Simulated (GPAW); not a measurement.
# Optical spectrum of MgI2, level by level

How far do the settings move the optical read-outs of MgI2? The cell comes from an older database entry, whose edges can differ from later determinations, mostly by under a per cent.

Calculated with GPAW 26.7.0; DFT, PBE, plane-wave PAW (GPAW data sets), scalar-relativistic, RPA, optical limit.

The database entry behind the starting cell has ideal inner coordinates that were not refined, so it need not match the best structure at ambient conditions.

## 1. The structure

Symmetry: P-3m1, No. 164, trigonal system. The conventional cell has a = 4.140 Å, b = 4.140 Å, c = 6.880 Å, α = 90.00°, β = 90.00°, γ = 120.00°. I has 3 Mg at 2.94 Å nearest. Mg has 6 I at 2.94 Å nearest. Farther neighbours and most contacts between anions are not listed.

## 2. Ground state

The self-consistent density comes first; it also tells whether there is a gap, which decides the occupations and the need for a Drude term.

This step: DFT, PBE, plane-wave PAW (GPAW data sets), scalar-relativistic, ground state (GPAW 26.7.0).

gs.py reads:

```python
from ase import Atoms
from ase.dft.bandgap import bandgap
from gpaw import GPAW, PW, FermiDirac

atoms = Atoms(['I', 'I', 'Mg'],
              cell=[[4.140000000019, 0.000000000000, 0.000000000000],
                    [-2.070000000009, 3.585345171684, 0.000000000000],
                    [0.000000000000, 0.000000000000, 6.880000000000]],
              scaled_positions=[[0.666666666667, 0.333333333333, 0.750000000000],
                                [0.333333333333, 0.666666666667, 0.250000000000],
                                [0.000000000000, 0.000000000000, 0.000000000000]],
              pbc=[True, True, True])
atoms.calc = GPAW(mode=PW(500), xc='PBE', kpts={'size': (6, 6, 4), 'gamma': True},
                  occupations=FermiDirac(0.05), maxiter=150, txt='gs.txt')
print('energy (eV)', atoms.get_potential_energy())
print('Fermi level (eV)', atoms.calc.get_fermi_level())
print('valence electrons', atoms.calc.get_number_of_electrons())
print('gap (eV)', bandgap(atoms.calc, output=None)[0])
print('direct gap (eV)', bandgap(atoms.calc, direct=True, output=None)[0])
atoms.calc.write('gs.gpw')
```

Started as:

```
OMP_NUM_THREADS=1 python gs.py
```

Numbers of over 12 decimals in the logs are rounded to 6 here.

The program printed:

```text
__  _  _
 | _ |_)|_||  |
 |__||  | ||/\| - 26.7.0

Versions:
  Python: 3.12.14
  ASE:    3.29.0
  Numpy:  2.5.5
  Scipy:  1.18.1
  Libxc:  7.0.0

Input parameters:
  mode=PW(ecut=500.0),
  kpts=MonkhorstPack(size=(6, 6, 4), gamma=True),
  maxiter=150,
  occupations=Occupations(name='fermi-dirac', width=0.05, fixmagmom=False),
  xc=XC(name='PBE')

Diagonalizing LCAO Hamiltonian
Converting LCAO to pw mode

             I
[...]
|         14 |         9.331 |     0.000 |
|         15 |         9.331 |     0.000 |

Gap: 3.508 eV
Transition (v -> c):
  (s=0, k=0, n=11, [0.00, 0.00, 0.00]) -> (s=0, k=23, n=12, [0.50, 0.50, 0.50])
Direct/indirect transitions are different
Direct gap: 3.656 eV
Transition at: (s=0, k=0, n=11, [0.00, 0.00, 0.00])

--- standard output ---
energy (eV) -7.764072
Fermi level (eV) 4.384531
valence electrons 24.0
gap (eV) 3.508350
direct gap (eV) 3.655885
[key lines of the parts left out:]
Converged in 9 steps
Free energy:      -7.764072
dipole moment: (-2.973839, -5.150840, -9.884064)  # |e|*Ang
```

It took 14 s on 1 thread of Arm Neoverse V2, shared host; peak memory 0.17 GiB.

Read-outs, printed or worked out from the files:

| Property | Result |
| --- | --- |
| energy | -7.764 eV |
| Fermi energy | 4.385 eV |
| gap on the k-mesh | 3.508 eV |
| direct gap on the mesh | 3.656 eV |
| electrons | 24 |

There is a gap, 3.51 eV on this mesh (points off the mesh can give less), so no carriers' term is needed.

## 3. Bands for the response

The response needs many more empty bands than the density does.

This step: DFT, PBE, plane-wave PAW (GPAW data sets), scalar-relativistic, bands at fixed density (GPAW 26.7.0).

nscf.py reads:

```python
from ase.dft.bandgap import bandgap
from gpaw import GPAW, FermiDirac

calc = GPAW('gs.gpw').fixed_density(kpts={'size': (9, 9, 5), 'gamma': True}, nbands=66, convergence={'bands': 60},
                                    occupations=FermiDirac(0.001), txt='nscf.txt')
print('gap (eV)', bandgap(calc, output=None)[0])
print('direct gap (eV)', bandgap(calc, direct=True, output=None)[0])
print('top band over the Fermi level (eV)', min(calc.get_eigenvalues(kpt=k)[59] for k in range(len(calc.get_ibz_k_points()))) - calc.get_fermi_level())
calc.write('full.gpw', mode='all')
```

Started as:

```
OMP_NUM_THREADS=1 python nscf.py
```

The program printed:

```text
Diagonalizing LCAO Hamiltonian
Converting LCAO to pw mode
convergence criteria:
- Maximum integral of absolute [eigenst]ate change: 4e-08 eV^2 / valence electron
maximum number of iterations: 150

SCF iterations
|iter     |      energy | eigst |  dens |
|iter:   1||             | +3.82 |       |
|iter:   2||             | +2.57 |       |
|iter:   3||             | +1.57 |       |
[...]
|iter:  16||             | -6.91 |       |
|iter:  17||             | -7.23 |       |
|iter:  18||             | -7.49c|       |
SCF steps: 18
  __  _  _
 | _ |_)|_||  |
 |__||  | ||/\| - 26.7.0

Versions:
  Python: 3.12.14
  ASE:    3.29.0
  Numpy:  2.5.5
  Scipy:  1.18.1
  Libxc:  7.0.0

Input parameters:
  mode=PW(ecut=500.0),
  convergence={'bands': 60},
  gpts=array([24, 24, 36]),
  kpts=MonkhorstPack(size=(9, 9, 5), gamma=True),
  maxiter=150,
  nbands=66,
  occupations=Occupations(name='fermi-dirac', width=0.001, fixmagmom=False),
  parallel={},
  xc=XC(name='PBE')

--- standard output ---
gap (eV) 3.483435
direct gap (eV) 3.655885
top band over the Fermi level (eV) 28.223687
```

Wall time 3.4 min (1 thread); peak memory 0.33 GiB.

Read-outs, printed or worked out from the files:

* gap on the k-mesh: 3.483 eV

## 4. Dielectric function, RPA

Transitions between filled and empty bands, summed over the zone, give the optical response, so mesh, band count and broadening shape it.

The induced potential is part of this response.

This step: DFT, PBE, plane-wave PAW (GPAW data sets), scalar-relativistic, RPA, optical limit (GPAW 26.7.0).

df.py reads:

```python
from gpaw.response.df import DielectricFunction

df = DielectricFunction('full.gpw', frequencies={'type': 'nonlinear', 'domega0': 0.03, 'omega2': 8},
                        ecut=60,
                        eta=0.2,
                        nbands=60,
                        txt='df.txt')
for direction in ['x', 'z']:
    df.get_dielectric_function(xc='RPA', direction=direction, filename=f'df_{direction}.csv')
```

Started as:

```
OMP_NUM_THREADS=1 python df.py
```

The program printed:

```text
Using integrator: PointIntegrator
NonLinearFrequencyDescriptor(from 0.000 to 109.149 eV, 548 points)
Nonperiodic BCs:  [False False False]
Using integrator: PointIntegrator
NonLinearFrequencyDescriptor(from 0.000 to 109.149 eV, 548 points)
Nonperiodic BCs:  [False False False]

Calculating chi0 body with:
    Ground state adapter containing:
    Number of spins: 1
    Number of kpoints: 405
    Number of irreducible kpoints: 50
    Number of completely occupied states: 12
    Number of partially occupied states: 12

    Linear response parametrization:
    q_c: [0.0, 0.0, 0.0]
[...]
Calculating chi0 optical extensions with:
    Ground state adapter containing:
    Number of spins: 1
    Number of kpoints: 405
    Number of irreducible kpoints: 50
    Number of completely occupied states: 12
    Number of partially occupied states: 12

    Linear response parametrization:
    Number of frequency points: 548
    Planewave cutoff: 60.0
    Number of bands: 60
    Number of planewaves: 111
    Broadening (eta): 0.2
Integrating chi0 head and wings.

Symmetries of q_c:
    Direct symmetries (Uq -> q): 12
    Indirect symmetries (TUq -> q): 0
In total 12 allowed symmetries.

50 groups of equivalent kpoints. 87.654321% reduction.

Integral kind: spectral function wings
```

Elapsed: 26 s, on 1 thread; peak memory 0.55 GiB.

Read-outs, printed or worked out from the files:

| Item | Value |
| --- | --- |
| electronic dielectric constant ε∞, mean over x, y and z (by symmetry where fewer were run) | 4.012 |
| main peak of Im epsilon, first axis | 6.475 eV |
| centre of weight of the strongest loss peak in the window | 16.34 eV |

Values under the direct gap are tails of Lorentzian lines. The Im ε by photon energy; read off at these points:

```csv
photon energy (eV),E ∥ x,E ∥ z
0.00,0,0
0.50,0.0151,0.0117
1.00,0.0318,0.0245
1.50,0.0519,0.0397
2.00,0.0787,0.0600
2.50,0.119,0.0902
3.00,0.194,0.145
3.50,0.429,0.313
4.00,1.07,0.775
4.50,2.48,2.16
5.00,4.59,2.39
5.50,5.62,2.24
6.00,5.55,4.46
6.33,6.03,5.44
6.50,6.09,5.35
7.00,5.56,5.07
7.50,5.43,4.26
8.00,5.09,4.55
8.50,3.97,4.98
9.00,2.90,4.69
9.50,2.43,3.96
10.00,2.26,3.24
10.50,1.84,2.47
11.00,1.74,1.94
11.50,1.49,1.81
12.00,1.29,1.13
12.50,1.08,1.03
13.00,1.00,0.925
13.50,0.820,0.949
14.00,0.682,0.822
14.50,0.581,0.677
15.00,0.574,0.667
15.50,0.582,0.585
16.00,0.559,0.493
16.50,0.508,0.464
17.00,0.459,0.471
17.50,0.436,0.436
18.00,0.436,0.373
18.50,0.377,0.352
19.00,0.405,0.390
19.50,0.364,0.350
20.00,0.301,0.316
20.50,0.264,0.295
21.00,0.265,0.262
21.50,0.285,0.278
```

The Im ε (E ∥ x) has its highest peak at 6.49 eV. 

## 5. ALDA kernel

The adiabatic LDA kernel adds short-range exchange and correlation to the response; in crystals it binds no excitons.

This step: DFT, PBE, plane-wave PAW (GPAW data sets), scalar-relativistic, linear-response TDDFT with the ALDA kernel, optical limit (GPAW 26.7.0).

df.py: that of step 4 with these lines changed.

```diff
@@ -8,2 +8,2 @@
 for direction in ['x', 'z']:
-    df.get_dielectric_function(xc='RPA', direction=direction, filename=f'df_{direction}.csv')
+    df.get_dielectric_function(xc='ALDA', direction=direction, filename=f'df_{direction}.csv')
```

Started as:

```
OMP_NUM_THREADS=1 python df.py
```

The program printed:

```text
Using integrator: PointIntegrator
NonLinearFrequencyDescriptor(from 0.000 to 109.149 eV, 548 points)
Nonperiodic BCs:  [False False False]
Using integrator: PointIntegrator
NonLinearFrequencyDescriptor(from 0.000 to 109.149 eV, 548 points)
Nonperiodic BCs:  [False False False]

Calculating chi0 body with:
    Ground state adapter containing:
    Number of spins: 1
    Number of kpoints: 405
    Number of irreducible kpoints: 50
    Number of completely occupied states: 12
    Number of partially occupied states: 12

    Linear response parametrization:
    q_c: [0.0, 0.0, 0.0]
[...]
Calculating chi0 optical extensions with:
    Ground state adapter containing:
    Number of spins: 1
    Number of kpoints: 405
    Number of irreducible kpoints: 50
    Number of completely occupied states: 12
    Number of partially occupied states: 12

    Linear response parametrization:
    Number of frequency points: 548
    Planewave cutoff: 60.0
    Number of bands: 60
    Number of planewaves: 111
    Broadening (eta): 0.2
Integrating chi0 head and wings.

Symmetries of q_c:
    Direct symmetries (Uq -> q): 12
    Indirect symmetries (TUq -> q): 0
In total 12 allowed symmetries.

50 groups of equivalent kpoints. 87.654321% reduction.

Integral kind: spectral function wings
```

Elapsed: 35 s, on 1 thread; peak memory 1.2 GiB.

Numbers from this step:

| Quantity | Value |
| --- | --- |
| electronic dielectric constant ε∞, mean over x, y and z (by symmetry where fewer were run) | 4.324 |
| main peak of Im epsilon, first axis | 5.607 eV |
| centre of weight of the strongest loss peak in the window | 16.52 eV |

The runs together, line E ∥ x. Table of Im ε, E ∥ x by photon energy; read off at these points:

```csv
photon energy (eV),base run,ALDA kernel
0.0,0,0
1.0,0.0318,0.0370
2.0,0.0787,0.0922
3.0,0.194,0.230
4.0,1.07,1.31
5.0,4.59,5.76
5.6,5.84,6.90
6.0,5.55,6.48
6.5,6.09,6.73
7.0,5.56,5.99
8.0,5.09,5.22
9.0,2.90,2.88
10.0,2.26,2.25
11.0,1.74,1.70
12.0,1.29,1.21
13.0,1.00,0.956
14.0,0.682,0.656
15.0,0.574,0.568
16.0,0.559,0.539
17.0,0.459,0.439
18.0,0.436,0.401
19.0,0.405,0.380
20.0,0.301,0.267
21.0,0.265,0.253
```

ε∞ goes from 4.01 to 4.32, the main peak, at 6.47 eV before, now lies at 5.61 eV (another peak of like height takes the lead) and the centre of weight of the strongest loss peak goes from 16.3 to 16.5 eV, at about the same cost with the bands' step included (this step alone took 35 s, against 26 s).

The Im ε, E ∥ x (base run) has its highest peak at 6.49 eV. 

## 6. What came out

* electronic dielectric constant ε∞, mean over x, y and z (by symmetry where fewer were run) (RPA): 4.01
* main peak of Im epsilon, first axis: 6.47 eV
* centre of weight of the strongest loss peak in the window, first axis: 16.3 eV

ε∞ moves in “ALDA kernel” (+8 %). On the mesh the gap is 3.48 eV and the least direct gap 3.66 eV, so on this mesh the band edges lie at different points. In the base spectrum excitons and phonon-assisted transitions are missing; PBE gaps are as a rule too small, which pulls the onset down and ε∞ up. Spin-orbit coupling is left out although heavy atoms are present. The sum runs over mesh points, so small or evenly spaced maxima can still be ripples of the mesh.

[Machine, clock and banner lines and Python warnings are left out of the logs.]

[Logs are printed without paths, hosts, clocks, repeated set-up lines and the standing remarks that a program may print on its own settings, such as how far it seeks lower states.]

[Hosts, paths, dates, database ids (printed as entryN), source tags and the programs' standing remarks are cut or masked in the printed files.]
